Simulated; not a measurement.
## Band gap of Sr2GaSbO6 (I4/m) from density functionals to GW

Wanted: a ladder of band gaps for Sr2GaSbO6 (I4/m), from density functionals to G0W0.

Program: an electronic-structure code. Level of theory: density functionals, hybrids and G0W0, plane waves, PAW. Results are calculated unless marked as measured.

**1. Starting point**

Symmetry: I4/m, No. 87, tetragonal system. The conventional cell has a = 5.595 Å, b = 5.595 Å, c = 8.106 Å, α = 90.00°, β = 90.00°, γ = 90.00°. Nearest to Sr lie 12 O at 2.61 to 3.07 Å. Nearest to Ga lie 6 O at 2.00 to 2.04 Å. Nearest to Sb lie 6 O at 2.01 Å. Nearest to O lie 1 Ga at 2.00 Å and 1 Sb at 2.01 Å and 4 Sr at 2.61 to 3.07 Å. O has 1 Sb at 2.01 Å and 1 Ga at 2.04 Å and 4 Sr at 2.80 Å nearest. Farther neighbours and most contacts between anions are not listed.

Coordinates:

```cif
data_structure
_symmetry_space_group_name_H-M 'P 1'
_symmetry_Int_Tables_number 1
_cell_length_a 5.6636
_cell_length_b 5.6636
_cell_length_c 5.6636
_cell_angle_alpha 120.805
_cell_angle_beta 120.805
_cell_angle_gamma 88.612
_cell_volume 126.86
loop_
_atom_site_label
_atom_site_type_symbol
_atom_site_fract_x
_atom_site_fract_y
_atom_site_fract_z
_atom_site_occupancy
Sr1 Sr 0.75000 0.25000 0.50000 1
Sr2 Sr 0.25000 0.75000 0.50000 1
Ga3 Ga 0.00000 0.00000 0.00000 1
Sb4 Sb 0.50000 0.50000 0.00000 1
O5 O 0.79195 0.70861 0.50056 1
O6 O 0.29139 0.79195 0.08334 1
O7 O 0.70861 0.20805 0.91666 1
O8 O 0.20805 0.29139 0.49944 1
O9 O 0.74791 0.74791 0.00000 1
O10 O 0.25209 0.25209 0.00000 1
```

The cell and positions are those that the Materials Project relaxed with its own functionals (PBE, PBE+U or r2SCAN), kept fixed. At the settings of the band run the largest force is still 0.06 eV/Å. Spin-orbit coupling is left out unless a step names it.

The logs state that the PAW files were generated under PBE.

**2. LDA on the 6×6×6 mesh**

Levels along a band path and on the mesh show where this functional puts the band edges.

This step: DFT, LDA, plane waves, PAW; PAW set soft_1.

input.yaml

```yaml
crystal:
  lattice:
    - [-2.797294, 2.797294, 4.052986]
    - [2.797294, -2.797294, 4.052986]
    - [2.797294, 2.797294, -4.052986]
  atoms:
    - { symbol: Sr, position: [0.75, 0.25, 0.5] }
    - { symbol: Sr, position: [0.25, 0.75, 0.5] }
    - { symbol: Ga, position: [0.0, 0.0, 0.0] }
    - { symbol: Sb, position: [0.5, 0.5, 0.0] }
    - { symbol: O, position: [0.791948, 0.708613, 0.500561] }
    - { symbol: O, position: [0.291387, 0.791948, 0.083335] }
    - { symbol: O, position: [0.708613, 0.208052, 0.916665] }
    - { symbol: O, position: [0.208052, 0.291387, 0.499439] }
    - { symbol: O, position: [0.747908, 0.747908, 0.0] }
    - { symbol: O, position: [0.252092, 0.252092, 0.0] }
kpoints:
  mp_grid: { grid: [6, 6, 6] }
  band_path:
    path:
      - [[0.0, 0.0, 0.0], [0.0, 0.0, 0.5], [0.25, 0.25, 0.25], [0.0, 0.5, 0.0], [0.0, 0.0, 0.0], [0.5, 0.5, -0.5], [0.36908746, 0.63091254, -0.36908746]]
      - [[-0.36908746, 0.36908746, 0.36908746], [0.0, 0.0, 0.0]]
      - [[0.0, 0.0, 0.5], [-0.23817492, 0.23817492, 0.5]]
      - [[0.5, 0.5, -0.23817492], [0.5, 0.5, -0.5]]
    npoints: 10
hamiltonian:
  xc: lda
  pseudopotentials: { kind: paw, paw: { folder: soft_1 }, xc_functional: pbe }
scf:
  occupations: { method: fermi_dirac, width: 0.02 }
  n_extra_bands: 7
output:
  eigenvalues: true
  forces: true
  stress: true
  write_density: true
  write_potential: true
  elf: true
  volumetric_format: npy
```

Launch:

```
$ dft run input.yaml --threads 2 --pin off --max-ram 92160MiB --backend cuda --events-out ev --progress --plain --runs-dir out --devices 1 --max-vram 13GiB
```

Numbers of over 12 decimals in the logs are rounded to 6 here.

What it wrote:

```text
scf.n_extra_bands = 7 over 42 filled bands (N_el = 84.0): the run solves 49 bands
GPUs: using 1 of 1 available (devices: 1).
Engine: dft, x86_64-unknown-linux-gnu
Pseudopotentials: kind: paw
Pseudopotential: Sr, paw, valence charge 10, recommended cutoff 420 eV (normal), soft_1/Sr.paw
Pseudopotential: Ga, paw, valence charge 13, recommended cutoff 420 eV (normal), soft_1/Ga.paw
Pseudopotential: Sb, paw, valence charge 15, recommended cutoff 420 eV (normal), soft_1/Sb.paw
Pseudopotential: O, paw, valence charge 6, recommended cutoff 420 eV (normal), soft_1/O.paw
Functional definition: SPW92
  exchange = slater_x
  correlation = pw_c
device memory: the entry about to start is reckoned to put 2.5 GiB on a device that reports 21.8 GiB free (of which the cap on the GPU budget leaves the run 13.0 GiB)
GPU FFT provider: cuFFT
GPU libraries: cuBLAS 13.8.2, cuFFT 12.4.0, cuSOLVER 12.3.4
Crystal: 10 atoms, lattice volume = 126.856 Å³
Basis set: ecut = 420 eV, 2469 PW (Γ)
Bands: 49, of which v1, the nominal top of the filled ones, is band 42 counted from 1 (41 counted from 0)
Symmetry: 8 space group operations
Space group: I4/m (ITA 87), of the structure as read, at distance tolerance 5.0e-5 Å
k-points: 36 of 216
Non-local potential: Sr, projectors of the file, l = 0: 3, l = 1: 2, l = 2: 2
Non-local potential: Ga, projectors of the file, l = 0: 2, l = 1: 2, l = 2: 3, l = 3: 1
Non-local potential: Sb, projectors of the file, l = 0: 2, l = 1: 2, l = 2: 2, l = 3: 1
Non-local potential: O, projectors of the file, l = 0: 2, l = 1: 2, l = 2: 1
PAW form: soft (Blöchl's): semilocal exchange-correlation on the pseudo side does not see the compensation charge
PAW frozen core: Sr, regenerated for the run's functional, and the local potential with it (the file was generated under x = pbe(κ = 0.804, μ = 0.219515), c = pbe(β = 0.066725))
PAW frozen core: Ga, regenerated for the run's functional, and the local potential with it (the file was generated under x = pbe(κ = 0.804, μ = 0.219515), c = pbe(β = 0.066725))
PAW frozen core: Sb, regenerated for the run's functional, and the local potential with it (the file was generated under x = pbe(κ = 0.804, μ = 0.219515), c = pbe(β = 0.066725))
PAW frozen core: O, regenerated for the run's functional, and the local potential with it (the file was generated under x = pbe(κ = 0.804, μ = 0.219515), c = pbe(β = 0.066725))
PAW one-centre angular grid: Sr, 110 points (default); XC on 64 Gauss nodes
PAW one-centre angular grid: Ga, 590 points (default); XC on 64 Gauss nodes
PAW one-centre angular grid: Sb, 590 points (default); XC on 64 Gauss nodes
PAW one-centre angular grid: O, 110 points (default); XC on 64 Gauss nodes
Initial density: superposition of atomic densities (chi_scale 0.1, normalization cell, long waves kept (reshape's long-wave potential 0.00 eV rms))
Initial wavefunctions: pseudopotential atomic-orbital guess
GPU buffer pool allocated for 64000 grid points (all kernels)
GPU transforms: local potential and band sums: pruned to the plane-wave sphere, on 40×40×40
Functional: x = slater, c = lda
SCF iter   1: F=—  HF=-20273.840118 eV  |F-HF|=—  |Δ(HF+E_count)|=         —  Δρ=7.36e-2  dr2=6.74e0  ethr=3.10e-3  ⟨swp⟩=10.4  Hψ=9404  notcnv=0  defer=1
preconditioner: auto → Resta (q_TF=auto, 2.547 Å⁻¹)  ε∞=4.0  [insulator: Δε(μ)=1.894 eV  Ē_g=16.981 eV  σ=0.020 eV  W_gap=1.00  n_scr=26 (ndim 8)  ℏωp=29.5 eV  f_vac=0.000  D(μ)=0.00/eV (n_scr^D=0)  ε∞_Penn≈4.0]
SCF iter   2: F=—  HF=-20271.989231 eV  |F-HF|=—  |Δ(HF+E_count)|=    1.85e0  Δρ=3.66e-2  dr2=1.95e0  ethr=3.10e-3  ⟨swp⟩=4.0  Hψ=3520  notcnv=0  defer=68
SCF iter   3: F=—  HF=-20271.308850 eV  |F-HF|=—  |Δ(HF+E_count)|=   6.80e-1  Δρ=1.77e-2  dr2=2.96e-1  ethr=2.33e-3  ⟨swp⟩=4.5  Hψ=4042  notcnv=0  defer=71
SCF iter   4: F=—  HF=-20271.199283 eV  |F-HF|=—  |Δ(HF+E_count)|=   1.10e-1  Δρ=4.51e-3  dr2=1.88e-2  ethr=3.53e-4  ⟨swp⟩=4.2  Hψ=3446  notcnv=0  defer=71
SCF iter   5: F=—  HF=-20271.196300 eV  |F-HF|=—  |Δ(HF+E_count)|=   2.98e-3  Δρ=1.87e-3  dr2=3.33e-3  ethr=2.24e-5  ⟨swp⟩=4.0  Hψ=3592  notcnv=0  defer=71
SCF iter   6: F=—  HF=-20271.195216 eV  |F-HF|=—  |Δ(HF+E_count)|=   1.08e-3  Δρ=5.44e-4  dr2=3.18e-4  ethr=3.97e-6  ⟨swp⟩=2.1  Hψ=3071  notcnv=0  defer=71
SCF iter   7: F=—  HF=-20271.195218 eV  |F-HF|=—  |Δ(HF+E_count)|=   2.37e-6  Δρ=1.75e-4  dr2=2.92e-5  ethr=3.78e-7  ⟨swp⟩=2.0  Hψ=2677  notcnv=0  defer=71
SCF iter   8: F=—  HF=-20271.195225 eV  |F-HF|=—  |Δ(HF+E_count)|=   6.57e-6  Δρ=6.00e-5  dr2=3.42e-6  ethr=3.48e-8  ⟨swp⟩=2.0  Hψ=2914  notcnv=0  defer=71
SCF iter   9: F=—  HF=-20271.195226 eV  |F-HF|=—  |Δ(HF+E_count)|=   7.04e-7  Δρ=1.69e-5  dr2=2.68e-7  ethr=4.07e-9  ⟨swp⟩=2.1  Hψ=2809  notcnv=0  defer=71
SCF iter  10: F=-20271.195226 eV  HF=-20271.195226 eV  |F-HF|=6.79e-9  |Δ(HF+E_count)|=   6.39e-8  Δρ=3.22e-6  dr2=1.64e-8  ethr=1.19e-10  ⟨swp⟩=22.1  Hψ=17068  notcnv=0
SCF 1 converged in 10 iterations: F = -20271.195226 eV  dr2 = 1.64e-8
[...]
device memory: the entry about to start is reckoned to put 2.1 GiB on a device that reports 33.4 GiB free (of which the cap on the GPU budget leaves the run 13.0 GiB)
NSCF: frozen V_eff on 94 k-points
SCF converged after 10 iterations
Free energy (F): -20271.195226 eV
Harris-Foulkes:  -20271.195226 eV  (|F-HF|=6.79e-9)
Internal energy: -20271.195226 eV  (E = F + TS)
E sigma→0 (E₀):  -20271.195226 eV
Fermi energy:    9.565021 eV
--- Per-component energies (eV) ---
  E_band       = -248.915331
  E_kinetic    = 1751.302104
  E_local      = -5872.553676  (includes V_loc(G=0)·N_el)
  E_nonlocal   = 1113.890857
  E_hartree    = 2456.464788
  E_xc         = -930.619370
  E_vxc        = -1002.320657  (∫ρ·V_xc dr)
  E_paw        = -12422.529204  (= ΣΔE_a)
  E_vpaw       = -1152.164680  (= ΣTr[D̂ρ^β])
  E_aug_tail   = 0.004541  (compensation charges beyond the density's cutoff)
  E_ewald      = -6370.612356
  E_core_change = 3.457091  (= ΣΔE_core)
  E_smearing   = -0.000000  (= −TS)
  E_closure    = 0.000000  (closes the sum)
  Σ components = -20271.195226   (vs F -20271.195226, Δ=0.00e0)
--- Forces (eV/Å), atoms counted from 1 ---
  atom   1  Sr     0.00000000     0.00000000     0.00000000
  atom   2  Sr     0.00000000     0.00000000     0.00000000
  atom   3  Ga     0.00000000    -0.00000000     0.00000000
  atom   4  Sb    -0.00000000    -0.00000000    -0.00000000
  atom   5  O     -0.01106221    -0.01448674     0.00000000
  atom   6  O     -0.01448674     0.01106221     0.00000000
  atom   7  O      0.01448674    -0.01106221     0.00000000
  atom   8  O      0.01106221     0.01448674     0.00000000
  atom   9  O      0.00000000    -0.00000000    -0.05992741
  atom  10  O      0.00000000     0.00000000     0.05992741
  max |Σ_I F_I| component: 6.94e-18 eV/Å
--- Stress (GPa, compression-positive) ---
      -10.749362       0.000000       0.000000
       -0.000000     -10.749362       0.000000
        0.000000      -0.000000     -10.939759
  P = ⅓ Tr σ = -10.8128 GPa (-108.128 kbar)
--- Band table (eV; the first three rows and the last of 36) ---
  k-point 0: bands = [... 38 lower, 8.3307, 8.3307, 8.9368, 8.9368, 10.1453, 14.3518, 14.5937, 14.7209, ... 3 higher]
  k-point 1: bands = [... 38 lower, 8.2489, 8.3978, 8.6240, 8.9395, 10.8339, 14.7627, 15.0058, 15.0202, ... 3 higher]
  k-point 2: bands = [... 38 lower, 8.0288, 8.0496, 8.2221, 8.9309, 12.3129, 15.5993, 15.7652, 15.8771, ... 3 higher]
  k-point 35: bands = [... 38 lower, 7.8916, 8.1095, 8.1095, 8.9026, 13.4380, 15.7789, 15.8671, 16.0599, ... 3 higher]
```

Wall time 11 s (1 × NVIDIA H100 80GB HBM3 (shared by 6 runs) with 2 threads of AMD EPYC 7R13 (Zen 3), shared host); peak memory 1 GiB.

The column dr2 measures how far the density is from self-consistency, as an energy; F and HF (Harris–Foulkes) agree once it is small.

Numbers from this step:

| Quantity | Value |
| --- | --- |
| pressure | -10.81 GPa |
| filled bands | 42 |
| gap | 1.206 eV |
| valence top at | k = (0.000, 0.000, 0.167) |
| conduction bottom at | Γ |
| least direct gap | 1.209 eV |

Over mesh and path the gap is 1.206 eV, from k = (0.000, 0.000, 0.167) to k = Γ. The least direct gap found is 1.209 eV, at k = Γ. The pressure in this cell is -11 GPa; the cell is kept.

**3. LDA+SOC on the 6×6×6 mesh**

This run has two-component orbitals with spin-orbit coupling.

This step: DFT, LDA with spin-orbit coupling, plane waves, PAW; PAW set soft_1.

input.yaml

```yaml
crystal:
  lattice:
    - [-2.797294, 2.797294, 4.052986]
    - [2.797294, -2.797294, 4.052986]
    - [2.797294, 2.797294, -4.052986]
  atoms:
    - { symbol: Sr, position: [0.75, 0.25, 0.5] }
    - { symbol: Sr, position: [0.25, 0.75, 0.5] }
    - { symbol: Ga, position: [0.0, 0.0, 0.0] }
    - { symbol: Sb, position: [0.5, 0.5, 0.0] }
    - { symbol: O, position: [0.791948, 0.708613, 0.500561] }
    - { symbol: O, position: [0.291387, 0.791948, 0.083335] }
    - { symbol: O, position: [0.708613, 0.208052, 0.916665] }
    - { symbol: O, position: [0.208052, 0.291387, 0.499439] }
    - { symbol: O, position: [0.747908, 0.747908, 0.0] }
    - { symbol: O, position: [0.252092, 0.252092, 0.0] }
kpoints:
  mp_grid: { grid: [6, 6, 6] }
  band_path:
    path:
      - [0.0, 0.0, 0.0]
      - [0.0, 0.0, 0.5]
      - [0.25, 0.25, 0.25]
      - [0.0, 0.5, 0.0]
      - [0.5, 0.5, -0.5]
      - [0.36908746, 0.63091254, -0.36908746]
      - [-0.36908746, 0.36908746, 0.36908746]
      - [-0.23817492, 0.23817492, 0.5]
      - [0.0, 0.0, 0.1666666667]
    npoints: 1
hamiltonian:
  xc: lda
  pseudopotentials: { kind: paw_fr, paw: { folder: soft_1 }, xc_functional: pbe }
scf:
  occupations: { method: fermi_dirac, width: 0.02 }
  n_extra_bands: 14
magnetization:
  noncollinear: true
  spin_orbit: true
output:
  eigenvalues: true
  forces: true
  stress: true
```

What it wrote:

```text
[...]
GPUs: using 1 of 1 available (devices: 1).
[...]
non-collinear run that drives no moment, with spin-orbit: no starting moment large enough to seed its density (crystal.atoms[].spin), no starting occupations that ask for one, no magnetisation constraint and no magnetic field, so the semilocal B_xc is pinned to zero
[...]
GPU FFT provider: cuFFT
GPU libraries: cuBLAS 13.8.2, cuFFT 12.4.0, cuSOLVER 12.3.4
Crystal: 10 atoms, lattice volume = 126.856 Å³
Basis set: ecut = 420 eV, 2469 PW (Γ)
Bands: 98, of which v1, the nominal top of the filled ones, is band 84 counted from 1 (83 counted from 0)
Symmetry: 8 space group operations + 8 with time reversal
[...]
k-points: 36 of 216
Projection manifold: j_resolved (fully-relativistic pseudo-atomic orbitals)
[...]
atom   6  O     -0.01387503     0.01078175     0.00000000
  atom   7  O      0.01387503    -0.01078175     0.00000000
  atom   8  O      0.01078175     0.01387503     0.00000000
  atom   9  O      0.00000000     0.00000000    -0.05946834
  atom  10  O      0.00000000     0.00000000     0.05946834
  max |Σ_I F_I| component: 6.94e-18 eV/Å
--- Stress (GPa, compression-positive) ---
      -10.753594       0.000000       0.000000
       -0.000000     -10.753594       0.000000
        0.000000       0.000000     -10.942995
  P = ⅓ Tr σ = -10.8167 GPa (-108.167 kbar)
--- Band table (eV; the first three rows and the last of 36) ---
  k-point 0: bands = [... 80 lower, 8.9252, 8.9252, 8.9379, 8.9379, 10.1447, 10.1447, 14.3478, 14.3478, ... 10 higher]
  k-point 1: bands = [... 80 lower, 8.6187, 8.6187, 8.9344, 8.9344, 10.8329, 10.8329, 14.7527, 14.7527, ... 10 higher]
  k-point 2: bands = [... 80 lower, 8.2178, 8.2178, 8.9256, 8.9256, 12.3117, 12.3117, 15.5640, 15.5640, ... 10 higher]
  k-point 35: bands = [... 80 lower, 8.1108, 8.1108, 8.8975, 8.8975, 13.4385, 13.4385, 15.7745, 15.7745, ... 10 higher]
[key lines of the parts left out:]
SCF converged after 10 iterations
Magnetization: |M| = 0.0000 μB,  M = (+0.0000, +0.0000, +0.0000) μB
Free energy (F): -20274.725479 eV
Fermi energy:    9.562217 eV
```

Wall time 16 s (1 × NVIDIA H100 80GB HBM3 (shared by 6 runs) with 2 threads); peak memory 1.1 GiB; 17 s of CPU time.

This step gave:

| Quantity | Value |
| --- | --- |
| pressure | -10.82 GPa |
| gap | 1.207 eV |
| valence top at | Γ |
| conduction bottom at | Γ |
| least direct gap | 1.207 eV |

Over mesh and listed points the gap is 1.207 eV, direct, at k = Γ. The pressure in this cell is -11 GPa; the cell is kept. LDA+SOC against LDA: 1.207 − 1.206 = +0.001 eV. Mesh, set of files and cutoff are the same, but the valence top lies at another k point, so this need not be the shift of one pair of states. The spin-orbit run sees mesh and listed points alone, so its gap is an upper bound: the coupling can move an edge off these points, and the change over the zone, its sign included where it is small, is not known.

**4. HSE06 on the 4×4×4 mesh**

HSE06 mixes in a quarter of exact exchange at short range.

This step: DFT, HSE06, plane waves, PAW; PAW set soft_1.

input.yaml, as its differences from that of step 3:

```diff
@@ -17,3 +17,3 @@
 kpoints:
-  mp_grid: { grid: [6, 6, 6] }
+  mp_grid: { grid: [4, 4, 4] }
   band_path:
@@ -31,13 +31,12 @@
 hamiltonian:
-  xc: lda
-  pseudopotentials: { kind: paw_fr, paw: { folder: soft_1 }, xc_functional: pbe }
+  xc: hse06
+  pseudopotentials: { kind: paw, paw: { folder: soft_1 } }
 scf:
-  occupations: { method: fermi_dirac, width: 0.02 }
-  n_extra_bands: 14
-magnetization:
-  noncollinear: true
-  spin_orbit: true
+  occupations: { method: fixed }
+  n_extra_bands: 7
 output:
   eigenvalues: true
-  forces: true
-  stress: true
+  write_density: true
+  write_potential: true
+  elf: true
+  volumetric_format: npy
```

What it wrote:

```text
[...]
GPUs: using 1 of 1 available (devices: 1).
[...]
davidson cushion auto → on  (no smearing: the cushion is to keep the highest requested band from converging to the state above it; pin scf.eigensolver.cushion to override)
[...]
GPU FFT provider: cuFFT
GPU libraries: cuBLAS 13.8.2, cuFFT 12.4.0, cuSOLVER 12.3.4
Crystal: 10 atoms, lattice volume = 126.856 Å³
Basis set: ecut = 420 eV, 2469 PW (Γ)
[...]
Fermi energy:    8.105098 eV
[...]
--- Band table (eV; the first three rows and the last of 14) ---
  k-point 0: bands = [... 38 lower, 7.5567, 7.5567, 8.1036, 8.1036, 10.9309, 15.4102, 15.6660, 15.8061, ... 3 higher]
  k-point 1: bands = [... 38 lower, 7.4137, 7.4683, 7.5406, 8.1051, 12.5054, 16.2636, 16.5376, 16.5595, ... 3 higher]
  k-point 2: bands = [... 38 lower, 7.0215, 7.0364, 7.4295, 8.0925, 14.4372, 17.2376, 17.4709, 17.6184, ... 3 higher]
  k-point 13: bands = [... 38 lower, 7.2977, 7.2977, 7.3252, 8.1051, 14.6252, 16.8768, 17.0040, 17.5597, ... 3 higher]
[key lines of the parts left out:]
Free energy (F): -20776.590242 eV
```

The job ended after 43 s (1 × NVIDIA H100 80GB HBM3 (shared by 6 runs) with 2 threads; peak memory 1.4 GiB; 60 s of CPU time).

This step gave:

```
gap                     : 2.824 eV
valence top at          : k = (0.000, 0.000, 0.167)
conduction bottom at    : Γ
least direct gap        : 2.827 eV
exact-exchange fraction : 0.25
```

Over mesh and listed points the gap is 2.824 eV, from k = (0.000, 0.000, 0.167) to k = Γ. The least direct gap found is 2.827 eV, at k = Γ. On the 4×4×4 mesh alone the same run gives 2.826 eV, so that mesh misses an edge of HSE06: 2.826 − 2.824 = +0.002 eV. HSE06 against LDA: 2.824 − 1.206 = +1.618 eV. The runs also differ in mesh (6×6×6 and 4×4×4), so how much of this comes from the functional alone is not known.

**5. PBE0 on the 4×4×4 mesh**

PBE0 mixes in a quarter of exact exchange at all distances.

This step: DFT, PBE0, plane waves, PAW; PAW set soft_1.

input.yaml, as its differences from that of step 4:

```diff
@@ -31,3 +31,3 @@
 hamiltonian:
-  xc: hse06
+  xc: pbe0
   pseudopotentials: { kind: paw, paw: { folder: soft_1 } }
```

What it wrote:

```text
[...]
GPUs: using 1 of 1 available (devices: 1).
[...]
GPU FFT provider: cuFFT
GPU libraries: cuBLAS 13.8.2, cuFFT 12.4.0, cuSOLVER 12.3.4
Crystal: 10 atoms, lattice volume = 126.856 Å³
Basis set: ecut = 420 eV, 2469 PW (Γ)
Bands: 49, of which v1, the nominal top of the filled ones, is band 42 counted from 1 (41 counted from 0)
Symmetry: 8 space group operations
[...]
k-points: 14 of 64
[...]
Fermi energy:    7.707610 eV
[...]
--- Band table (eV; the first three rows and the last of 14) ---
  k-point 0: bands = [... 38 lower, 7.1658, 7.1658, 7.7076, 7.7076, 11.2485, 15.7646, 16.0279, 16.1695, ... 3 higher]
  k-point 1: bands = [... 38 lower, 7.0202, 7.0654, 7.1428, 7.7068, 12.8542, 16.6257, 16.9035, 16.9288, ... 3 higher]
  k-point 2: bands = [... 38 lower, 6.6170, 6.6307, 7.0389, 7.6918, 14.8149, 17.6076, 17.8445, 18.0065, ... 3 higher]
  k-point 13: bands = [... 38 lower, 6.8938, 6.8938, 6.9362, 7.7061, 15.0052, 17.2472, 17.3691, 17.9470, ... 3 higher]
[key lines of the parts left out:]
Free energy (F): -20776.016473 eV
```

Wall time 50 s (1 × NVIDIA H100 80GB HBM3 (shared by 6 runs) with 2 threads); peak memory 1.4 GiB; 69 s of CPU time.

This step gave:

```yaml
gap: 3.539 eV
valence_top_at: k = (0.000, 0.000, 0.167)
conduction_bottom_at: Γ
least_direct_gap: 3.541 eV
exact_exchange_fraction: 0.25
```

Over mesh and listed points the gap is 3.539 eV, from k = (0.000, 0.000, 0.167) to k = Γ. The least direct gap found is 3.541 eV, at k = Γ. On the 4×4×4 mesh alone the same run gives 3.541 eV, so that mesh misses an edge of PBE0: 3.541 − 3.539 = +0.002 eV. PBE0 against HSE06: 3.539 − 2.824 = +0.715 eV, with the same mesh, files and cutoff, and both edges at the same k points.

[end of part 1 of 2]

[Paths, hosts, dates, memory and timing lines, banners, echoed tables and standing remarks are left out of the program output.]

[Logs are printed without paths, hosts, clocks, repeated set-up lines and the standing remarks that a program may print on its own settings, such as how far it seeks lower states.]

[Runs of the session that timed out or met a known fault of the program may be left out.]

[Cells called generated may have been cut or substituted from an entry of the Crystallography Open Database or the Materials Project.]

[Hosts, paths, dates, database ids (printed as entryN), source tags and the programs' standing remarks are cut or masked in the printed files.]

[Where an RPA ε∞ is given, it is that of the G0W0 mesh and is not shown converged in it. Names of k-points follow the symmetry that the program found, which can be lower than the space group named. Band edges on a path are those of the sampled points; other points can move an edge, and change direct to indirect where valleys lie close.]

[Hybrid gaps are those of their k-mesh and are not shown converged in it.]
